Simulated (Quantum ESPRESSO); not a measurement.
## Magnetic state of LiCuO2 from several starts

Aim: find out which collinear order of LiCuO2 costs least.

Main program and level: Quantum ESPRESSO 7.5; PBE; plane waves with GBRV 1.5 PBE potentials, no spin-orbit coupling.

Report form: the programs' logs are mostly left out.

## Step 1: Set-up

The structure is trigonal, space group P3m1 (No. 156). The conventional cell has a = 2.968 Å, b = 2.968 Å, c = 5.090 Å, α = 90.00°, β = 90.00°, γ = 120.00°. Li has 4 O at 1.89 to 2.00 Å nearest. Nearest to Cu lie 6 O at 1.99 to 2.07 Å. O has 3 Li at 2.00 Å and 3 Cu at 2.07 Å nearest. Nearest to O lie 1 Li at 1.89 Å and 3 Cu at 1.99 Å. Farther neighbours and most contacts between anions are not listed.

The cell comes from Materials Project 2023-11-01, a database of computed structures, and need not be the stable phase.

## Step 2: Run 1 (ferro +)

The signs are those of the starting moments on the seeded atoms, the atoms that are given a moment.

Contents of pw.in:

```
&CONTROL
  calculation = 'scf'
  prefix = 'pwscf'
  outdir = './tmp'
  pseudo_dir = './pseudo'
  disk_io = 'nowf'
  tprnfor = .true.
  tstress = .true.
/
&SYSTEM
  ibrav = 0
  nat = 4
  ntyp = 3
  ecutwfc = 40
  ecutrho = 280
  nbnd = 26
  occupations = 'smearing'
  smearing = 'fd'
  degauss = 0.00734986
  nspin = 2
  starting_magnetization(1) = 0
  starting_magnetization(2) = 0.0526
  starting_magnetization(3) = 0
/
&ELECTRONS
  conv_thr = 8d-09
  electron_maxstep = 150
  mixing_beta = 0.3
/
ATOMIC_SPECIES
Li      6.9400 li_pbe_v1.4.uspp.F.UPF
Cu     63.5460 cu_pbe_v1.2.uspp.F.UPF
O      15.9990 o_pbe_v1.2.uspp.F.UPF
CELL_PARAMETERS bohr
   5.6095793695    0.0000000000    0.0000000000
  -2.8047896849    4.8580382385    0.0000000000
   0.0000000000    0.0000000000    9.6195563511
ATOMIC_POSITIONS crystal
Li      0.0000000000    0.0000000000    0.5964750000
Cu      0.3333333300    0.6666666700    0.0274570000
O       0.6666666700    0.3333333300    0.7997630000
O       0.0000000000    0.0000000000    0.2253050000
K_POINTS automatic
8 8 4 0 0 0
```

On the command line:

```bash
OMP_NUM_THREADS=1 mpirun -n 2 pw.x -nk 2 -in pw.in > pw.out
```

It took 22 s on 2 MPI ranks of Arm Neoverse V2, shared host; peak memory 0.22 GiB.

Spin moment in the atom's sphere by atom:

```csv
atom,spin moment in the atom's sphere (μB)
Li1,0.009
Cu2,0.886
O3,0.374
O4,0.522
```

Read from the output:

* smearing term TS: 0.03381 eV
* pressure: 0.5722 GPa
* magnetization: 1.888 μB
* absolute magnetization: 1.981 μB
* final state: ferromagnetic

Spin density in the ac plane at fractional y = 0.000, with atoms of Li and O within 0.2 Å of it.

Ten even steps from '_' (0.0 e/Å³) to '@' (1.2 e/Å³):
```
______________________________
______________________________
______________________________
______________________________
______________________________
______________________________
______________________________
______________________________
______________________________
______________________________
______________________________
______________________________
______________________________
______________________________
______________________________
______________________________
______________________________
....________________________..
::::..____________________..::
**++--..________________..--++
@@%%==..________________..==%%
%%##--..________________..--##
====::____________________::==
....________________________..
______________________________
______________________________
______________________________
```
Columns run along a (3.0 Å), rows up along c (5.1 Å). Atoms in or near the plane, at fractional coordinates: Li at (0.00, 0.60), O at (0.00, 0.23).

Valence density in the ac plane at fractional y = 0.000, with atoms of Li and O within 0.2 Å of it. It is the smooth field of the valence electrons, not physical close to the nuclei.

Values in e/Å³, 24 rows by 15 columns, each cell a mean:
```
 0  0  0  0  0  0  0  0  0  0  0  0  0  0  0
 0  0  0  0  0  0  0  0  0  0  0  0  0  0  0
 0  0  0  0  0  0  0  1  1  0  0  0  0  0  0
 0  0  0  0  0  0  0  1  1  0  0  0  0  0  0
 0  0  0  0  0  0  0  1  1  0  0  0  0  0  0
 0  0  0  0  0  0  0  0  0  0  0  0  0  0  0
 0  0  0  0  0  0  0  0  0  0  0  0  0  0  0
 3  1  0  0  0  0  0  0  0  0  0  0  0  0  1
13  7  1  0  0  0  0  0  0  0  0  0  0  1  7
17  9  2  0  0  0  0  0  0  0  0  0  0  2  9
 7  4  1  0  0  0  0  0  0  0  0  0  0  1  4
 1  1  0  0  0  0  0  0  0  0  0  0  0  0  1
 0  0  0  0  0  0  0  0  0  0  0  0  0  0  0
 0  0  0  0  0  0  0  0  0  0  0  0  0  0  0
 1  1  1  0  0  0  0  0  0  0  0  0  0  1  1
 2  2  1  1  0  0  0  0  0  0  0  0  1  1  2
 6  5  3  1  1  0  0  0  0  0  0  1  1  3  5
 7  7  4  2  1  0  0  0  0  0  0  1  2  4  7
 7  7  4  2  1  0  0  0  0  0  0  1  2  4  7
 6  5  3  1  1  0  0  0  0  0  0  1  1  3  5
 3  3  2  1  1  0  0  0  0  0  0  1  1  2  3
 1  1  1  1  0  0  0  0  0  0  0  0  1  1  1
 0  0  0  0  0  0  0  1  1  0  0  0  0  0  0
 0  0  0  0  0  0  0  1  1  0  0  0  0  0  0
```
Columns run along a (3.0 Å), rows up along c (5.1 Å). Atoms in or near the plane, at fractional coordinates: Li at (0.00, 0.60), O at (0.00, 0.23).

## Step 3: Run 2 (antiferro q=(0,1/2,0) +−)

This order needs a doubled cell of 8 atoms. The wavevector q is in fractions of the reciprocal vectors of the crystal's primitive cell, as the cells of these inputs are built from it; moments change sign between cells as cos(2π q·R).

Contents of pw.in:

```
&CONTROL
  calculation = 'scf'
  prefix = 'pwscf'
  outdir = './tmp'
  pseudo_dir = './pseudo'
  disk_io = 'nowf'
  tprnfor = .true.
  tstress = .true.
/
&SYSTEM
  ibrav = 0
  nat = 8
  ntyp = 4
  ecutwfc = 40
  ecutrho = 280
  nbnd = 46
  occupations = 'smearing'
  smearing = 'fd'
  degauss = 0.00734986
  nspin = 2
  starting_magnetization(1) = 0
  starting_magnetization(2) = 0.0526
  starting_magnetization(3) = -0.0526
  starting_magnetization(4) = 0
/
&ELECTRONS
  conv_thr = 1.6d-08
  electron_maxstep = 150
  mixing_beta = 0.3
/
ATOMIC_SPECIES
Li      6.9400 li_pbe_v1.4.uspp.F.UPF
Cu1    63.5460 cu_pbe_v1.2.uspp.F.UPF
Cu2    63.5460 cu_pbe_v1.2.uspp.F.UPF
O      15.9990 o_pbe_v1.2.uspp.F.UPF
CELL_PARAMETERS bohr
   5.6095793695    0.0000000000    0.0000000000
  -5.6095793697    9.7160764770    0.0000000000
   0.0000000000    0.0000000000    9.6195563511
ATOMIC_POSITIONS crystal
Li      0.0000000000    0.0000000000    0.5964750000
Li      0.0000000000    0.5000000000    0.5964750000
Cu1     0.3333333300    0.3333333350    0.0274570000
Cu2     0.3333333300    0.8333333350    0.0274570000
O       0.6666666700    0.1666666650    0.7997630000
O       0.6666666700    0.6666666650    0.7997630000
O       0.0000000000    0.0000000000    0.2253050000
O       0.0000000000    0.5000000000    0.2253050000
K_POINTS automatic
8 4 4 0 0 0
```

Wall time 2.5 min (2 MPI ranks); peak memory 0.42 GiB.

Spin moment in the atom's sphere by atom:

```csv
atom,spin moment in the atom's sphere (μB)
Li1,0.006
Li2,-0.006
Cu3,0.810
Cu4,-0.810
O5,0.109
O6,-0.109
O7,-0.163
O8,0.163
```

This step gave:

```
smearing term TS       : 0.1013 eV
pressure               : 0.4604 GPa
magnetization          : 0 μB
absolute magnetization : 2.812 μB
final state            : antiferromagnetic
```

Spin density in the bc plane at fractional x = 0.000, with atoms of Li and O within 0.2 Å of it.

Values in e/Å³, 13 rows by 16 columns, each cell a mean:
```
 0.00  0.00  0.00  0.00  0.01  0.00  0.00  0.00  0.00  0.00  0.00  0.00 -0.01  0.00  0.00  0.00
 0.00  0.00  0.00  0.00  0.00  0.00  0.00  0.00  0.00  0.00  0.00  0.00  0.00  0.00  0.00  0.00
 0.00  0.00  0.01  0.01  0.00 -0.01 -0.01  0.00  0.00  0.00 -0.01 -0.01  0.00  0.01  0.01  0.00
 0.00  0.00  0.01  0.01  0.00 -0.01 -0.01  0.00  0.00  0.00 -0.01 -0.01  0.00  0.01  0.01  0.00
 0.00  0.00  0.00  0.00  0.00 -0.01  0.00  0.00  0.00  0.00  0.00  0.00  0.00  0.01  0.00  0.00
 0.01  0.00  0.00  0.00  0.00  0.00  0.00  0.00 -0.01  0.00  0.00  0.00  0.00  0.00  0.00  0.00
 0.00  0.00  0.00  0.00  0.00  0.00  0.00  0.00  0.00  0.00  0.00  0.00  0.00  0.00  0.00  0.00
-0.01 -0.02 -0.01  0.00  0.00  0.00 -0.01 -0.01  0.01  0.02  0.01  0.00  0.00  0.00  0.01  0.01
-0.09 -0.08 -0.02 -0.01  0.00 -0.01 -0.03 -0.07  0.09  0.08  0.02  0.01  0.00  0.01  0.03  0.07
-0.25 -0.06 -0.01 -0.01 -0.01 -0.01  0.00  0.00  0.25  0.06  0.01  0.01  0.01  0.01  0.00  0.00
-0.02  0.12  0.01 -0.01 -0.01 -0.01  0.06  0.41  0.02 -0.12 -0.01  0.01  0.01  0.01 -0.06 -0.41
-0.02  0.02  0.00 -0.01 -0.01 -0.01  0.02  0.09  0.02 -0.02  0.00  0.01  0.01  0.01 -0.02 -0.09
 0.00  0.00  0.00  0.01  0.01  0.00  0.00  0.00  0.00  0.00  0.00 -0.01 -0.01  0.00  0.00  0.00
```
Columns run along b (5.9 Å), rows up along c (5.1 Å). Atoms in or near the plane, at fractional coordinates: Li at (0.00, 0.60), Li at (0.50, 0.60), O at (0.00, 0.23), O at (0.50, 0.23).

Valence density in the bc plane at fractional x = 0.000, with atoms of Li and O within 0.2 Å of it. It is the smooth field of the valence electrons, not physical close to the nuclei.

Ten steps, logarithmic in the rise over the least value, from '_' (0.03 × 1e0 e/Å³) to '@' (8.55 × 1e0 e/Å³), each cell a mean:
```
....::------::......::------::..
__..::--==--::..__..::--==--::..
__..::--==--::..__..::--==--::..
==::::----::..--==::::----::..--
@@++........::%%@@++........::%%
@@++________::%%@@++________::%%
==::________..--==::________..--
==--..______::--==--..______::--
##**--..__::==####**--..__::==##
@@##==::..--**%%@@##==::..--**%%
@@##==::::--++%%@@##==::::--++%%
**++--------==++**++--------==++
--::----==--::::--::----==--::::
```
Columns run along b (5.9 Å), rows up along c (5.1 Å). Atoms in or near the plane, at fractional coordinates: Li at (0.00, 0.60), Li at (0.50, 0.60), O at (0.00, 0.23), O at (0.50, 0.23).

## Step 4: Run 3 (antiferro q=(0,0,1/2) +−)

The cell is doubled to 8 atoms to hold this order.

Contents of pw.in:

```
&CONTROL
  calculation = 'scf'
  prefix = 'pwscf'
  outdir = './tmp'
  pseudo_dir = './pseudo'
  disk_io = 'nowf'
  tprnfor = .true.
  tstress = .true.
/
&SYSTEM
  ibrav = 0
  nat = 8
  ntyp = 4
  ecutwfc = 40
  ecutrho = 280
  nbnd = 46
  occupations = 'smearing'
  smearing = 'fd'
  degauss = 0.00734986
  nspin = 2
  starting_magnetization(1) = 0
  starting_magnetization(2) = 0.0526
  starting_magnetization(3) = -0.0526
  starting_magnetization(4) = 0
/
&ELECTRONS
  conv_thr = 1.6d-08
  electron_maxstep = 150
  mixing_beta = 0.3
/
ATOMIC_SPECIES
Li      6.9400 li_pbe_v1.4.uspp.F.UPF
Cu1    63.5460 cu_pbe_v1.2.uspp.F.UPF
Cu2    63.5460 cu_pbe_v1.2.uspp.F.UPF
O      15.9990 o_pbe_v1.2.uspp.F.UPF
CELL_PARAMETERS bohr
   5.6095793695    0.0000000000    0.0000000000
  -2.8047896849    4.8580382385    0.0000000000
   0.0000000000    0.0000000000   19.2391127022
ATOMIC_POSITIONS crystal
Li      0.0000000000    0.0000000000    0.2982375000
Li      0.0000000000    0.0000000000    0.7982375000
Cu1     0.3333333300    0.6666666700    0.0137285000
Cu2     0.3333333300    0.6666666700    0.5137285000
O       0.6666666700    0.3333333300    0.3998815000
O       0.6666666700    0.3333333300    0.8998815000
O       0.0000000000    0.0000000000    0.1126525000
O       0.0000000000    0.0000000000    0.6126525000
K_POINTS automatic
8 8 2 0 0 0
```

Elapsed: 75 s, on 2 MPI ranks; peak memory 0.4 GiB; 2.5 min of CPU time.

Spin moment in the atom's sphere by atom:

```csv
atom,spin moment in the atom's sphere (μB)
Li1,-0.004
Li2,0.004
Cu3,0.889
Cu4,-0.889
O5,-0.367
O6,0.367
O7,0.520
O8,-0.520
```

Numbers from this step:

- smearing term TS: 0.05933 eV
- pressure: 0.6141 GPa
- magnetization: 0 μB
- absolute magnetization: 3.945 μB
- final state: antiferromagnetic

## Step 5: Start 4: antiferro q=(0,1/2,1/2) +−

This order needs a doubled cell of 8 atoms.

Contents of pw.in:

```
&CONTROL
  calculation = 'scf'
  prefix = 'pwscf'
  outdir = './tmp'
  pseudo_dir = './pseudo'
  disk_io = 'nowf'
  tprnfor = .true.
  tstress = .true.
/
&SYSTEM
  ibrav = 0
  nat = 8
  ntyp = 4
  ecutwfc = 40
  ecutrho = 280
  nbnd = 46
  occupations = 'smearing'
  smearing = 'fd'
  degauss = 0.00734986
  nspin = 2
  starting_magnetization(1) = 0
  starting_magnetization(2) = 0.0526
  starting_magnetization(3) = -0.0526
  starting_magnetization(4) = 0
/
&ELECTRONS
  conv_thr = 1.6d-08
  electron_maxstep = 150
  mixing_beta = 0.3
/
ATOMIC_SPECIES
Li      6.9400 li_pbe_v1.4.uspp.F.UPF
Cu1    63.5460 cu_pbe_v1.2.uspp.F.UPF
Cu2    63.5460 cu_pbe_v1.2.uspp.F.UPF
O      15.9990 o_pbe_v1.2.uspp.F.UPF
CELL_PARAMETERS bohr
   5.6095793695    0.0000000000    0.0000000000
  -5.6095793697    9.7160764770    0.0000000000
  -2.8047896849    4.8580382385    9.6195563511
ATOMIC_POSITIONS crystal
Li      0.0000000000    0.7017625000    0.5964750000
Li      0.0000000000    0.2017625000    0.5964750000
Cu1     0.3333333300    0.3196048350    0.0274570000
Cu2     0.3333333300    0.8196048350    0.0274570000
O       0.6666666700    0.7667851650    0.7997630000
O       0.6666666700    0.2667851650    0.7997630000
O       0.0000000000    0.8873475000    0.2253050000
O       0.0000000000    0.3873475000    0.2253050000
K_POINTS automatic
8 4 4 0 0 0
```

The job ended after 3.4 min (2 MPI ranks; peak memory 0.51 GiB; 6.7 min of CPU time).

Numbers from this step:

```
smearing term TS       : 0.1050 eV
pressure               : 0.4623 GPa
magnetization          : 0 μB
absolute magnetization : 2.819 μB
final state            : antiferromagnetic
largest moment         : 0.8081 μB
```

## Step 6: Run 5 (no spin polarisation)

Contents of pw.in:

```
&CONTROL
  calculation = 'scf'
  prefix = 'pwscf'
  outdir = './tmp'
  pseudo_dir = './pseudo'
  disk_io = 'nowf'
  tprnfor = .true.
  tstress = .true.
/
&SYSTEM
  ibrav = 0
  nat = 4
  ntyp = 3
  ecutwfc = 40
  ecutrho = 280
  nbnd = 25
  occupations = 'smearing'
  smearing = 'fd'
  degauss = 0.00734986
/
&ELECTRONS
  conv_thr = 8d-09
  electron_maxstep = 150
  mixing_beta = 0.3
/
ATOMIC_SPECIES
Li      6.9400 li_pbe_v1.4.uspp.F.UPF
Cu     63.5460 cu_pbe_v1.2.uspp.F.UPF
O      15.9990 o_pbe_v1.2.uspp.F.UPF
CELL_PARAMETERS bohr
   5.6095793695    0.0000000000    0.0000000000
  -2.8047896849    4.8580382385    0.0000000000
   0.0000000000    0.0000000000    9.6195563511
ATOMIC_POSITIONS crystal
Li      0.0000000000    0.0000000000    0.5964750000
Cu      0.3333333300    0.6666666700    0.0274570000
O       0.6666666700    0.3333333300    0.7997630000
O       0.0000000000    0.0000000000    0.2253050000
K_POINTS automatic
8 8 4 0 0 0
```

Run time: 11 s. Hardware: 2 MPI ranks; peak memory 0.19 GiB; 22 s of CPU time.

Read from the output:

* smearing term TS: 0.1575 eV
* pressure: 0.4581 GPa
* final state: non-magnetic (no spin polarisation)

## Step 7: What a mistake does

As a test, an input with a fault in it is run.

Edit pw.in of step 6 so:

```diff
@@ -15,3 +15,3 @@
   ecutrho = 280
-  nbnd = 25
+  nbnd = 26
   occupations = 'smearing'
@@ -19,2 +19,6 @@
   degauss = 0.00734986
+  nspin = 2
+  starting_magnetization(1) = 0
+  starting_magnetization(2) = 0.0526
+  starting_magnetization(3) = 0
 /
@@ -22,3 +26,3 @@
   conv_thr = 8d-09
-  electron_maxstep = 150
+  electron_maxstep = 6
   mixing_beta = 0.3
@@ -29,6 +33,6 @@
 O      15.9990 o_pbe_v1.2.uspp.F.UPF
-CELL_PARAMETERS bohr
-   5.6095793695    0.0000000000    0.0000000000
-  -2.8047896849    4.8580382385    0.0000000000
-   0.0000000000    0.0000000000    9.6195563511
+CELL_PARAMETERS angstrom
+   2.9684615651    0.0000000000    0.0000000000
+  -1.4842307826    2.5707631255    0.0000000000
+   0.0000000000    0.0000000000    5.0904500000
 ATOMIC_POSITIONS crystal
```

Elapsed: 9.1 s, on 2 MPI ranks; peak memory 0.21 GiB.

Residual by cycle:

cycle, log10 residual and a bar from the least value:
```
        1        2.0 ##############################
        2        1.8 ###########################
        3        0.9 ################
        4        0.0 #####
        5       -0.5 
        6        0.0 ######
```

The run stopped without converging, so none of its numbers is a property of the system.

After 6 cycles the residual stands at 1.1. The cap of 6 cycles in the input ended the loop.

The fault put into the input: too few SCF iterations.

## Step 8: The states side by side

An order is kept where moments of 0.15 μB or more survive with the typed signs; meshes match where a doubled cell samples the same k points as the first cell.

Orders:

```csv
start,final state,typed order kept,energy over the lowest (meV a seeded atom),largest site moment (μB),net moment (μB a cell of the first run),mesh matched,CPU time (s)
ferro +,ferromagnetic,yes,4.324,0.8858,1.888,yes,44.5
"antiferro q=(0,1/2,0) +-",antiferromagnetic,yes,70.99,0.8097,0,yes,298.2
"antiferro q=(0,0,1/2) +-",antiferromagnetic,yes,0,0.8892,0,yes,149.8
"antiferro q=(0,1/2,1/2) +-",antiferromagnetic,yes,73.36,0.8081,0,no,404.2
no spin polarisation,non-magnetic,-,154.8,0,0,yes,21.81
```

## Step 9: The lowest state again, with its states saved

Contents of pw.in:

```
&CONTROL
  calculation = 'scf'
  prefix = 'pwscf'
  outdir = './tmp'
  pseudo_dir = './pseudo'
  disk_io = 'low'
  tprnfor = .true.
  tstress = .true.
/
&SYSTEM
  ibrav = 0
  celldm(1) = 8
  nat = 8
  ntyp = 4
  ecutwfc = 40
  ecutrho = 280
  nbnd = 50
  occupations = 'smearing'
  smearing = 'fd'
  degauss = 0.00734986
  nspin = 2
  starting_magnetization(1) = 0
  starting_magnetization(2) = 0.0526
  starting_magnetization(3) = -0.0526
  starting_magnetization(4) = 0
/
&ELECTRONS
  conv_thr = 1.6d-08
  electron_maxstep = 150
  mixing_beta = 0.3
/
ATOMIC_SPECIES
Li      6.9400 li_pbe_v1.4.uspp.F.UPF
Cu1    63.5460 cu_pbe_v1.2.uspp.F.UPF
Cu2    63.5460 cu_pbe_v1.2.uspp.F.UPF
O      15.9990 o_pbe_v1.2.uspp.F.UPF
CELL_PARAMETERS alat
   0.7011974211896    0.0000000000000    0.0000000000000
  -0.3505987106066    0.6072547798102    0.0000000000000
   0.0000000000000    0.0000000000000    2.4048890877753
ATOMIC_POSITIONS crystal
Li      0.0000000000    0.0000000000    0.2982375000
Li      0.0000000000    0.0000000000    0.7982375000
Cu1     0.3333333300    0.6666666700    0.0137285000
Cu2     0.3333333300    0.6666666700    0.5137285000
O       0.6666666700    0.3333333300    0.3998815000
O       0.6666666700    0.3333333300    0.8998815000
O       0.0000000000    0.0000000000    0.1126525000
O       0.0000000000    0.0000000000    0.6126525000
K_POINTS automatic
8 8 2 0 0 0
```

The job ended after 76 s (2 MPI ranks; peak memory 0.41 GiB).

This step gave:

```yaml
smearing_term_ts: 0.05936 eV
pressure: 0.6777 GPa
magnetization: 0 μB
absolute_magnetization: 3.945 μB
final_state: antiferromagnetic
largest_moment: 0.8892 μB
```

## Step 10: Löwdin moments

projwfc.x projects the saved states on orthogonalised atomic orbitals of the pseudopotential files.

Run time: 2.1 s. Hardware: 2 MPI ranks; peak memory 0.15 GiB; 4.4 s of CPU time.

```csv
atom,moment in the sphere (μB),Löwdin moment (μB),Löwdin charge (e)
Li1,-0.004,-0.006,2.868
Li2,0.004,0.006,2.868
Cu3,0.889,0.793,18.447
Cu4,-0.889,-0.793,18.447
O5,-0.367,-0.449,6.339
O6,0.367,0.449,6.339
O7,0.520,0.636,6.269
O8,-0.520,-0.636,6.269
```

## Step 11: What came out

| Quantity | Value |
| --- | --- |
| lowest state found | antiferromagnetic (from antiferro q=(0,0,1/2) +-) |
| largest site moment | 0.889 μB |
| next state with moments | ferromagnetic, 4.32 meV a seeded atom higher |
| state without moments | 155 meV a seeded atom higher |

What this shows: The smearing terms TS of the orders run from 30 to 52 meV a seeded atom, so the differences would change at a smaller width: an order with a larger TS is lowered more by the smearing. The k meshes of the cells are not all equivalent, which blurs small differences. The largest moment reads 0.89 μB in the sphere and 0.79 μB by Löwdin projection; a site moment hangs on how space is shared out. This is the lowest of 5 collinear or spinless starts, no proof of the ground state. Energies are free energies at an electronic temperature of 1160 K, which lowers moments and differences where the moments are itinerant. No Hubbard term acts here. In such compounds local and semilocal functionals without one often delocalise the d electrons, and can shrink or lose moments and miss the size, sign and order of the couplings. The smearing term is large for its width, so states at the Fermi level are partly filled: at this level the cell is a metal or has a gap of a few widths at most.

[Logs and program files are shortened in this print: banners, set-up blocks, solver, clock and traceback lines can be left out without a mark of their own.]

[Logs are printed without paths, hosts, clocks, repeated set-up lines and the standing remarks that a program may print on its own settings, such as how far it seeks lower states.]

[Hosts, paths, dates, database ids (printed as entryN), source tags and the programs' standing remarks are cut or masked in the printed files.]

[Where a cell is said to come from a database of computed structures, the database is the Materials Project.]
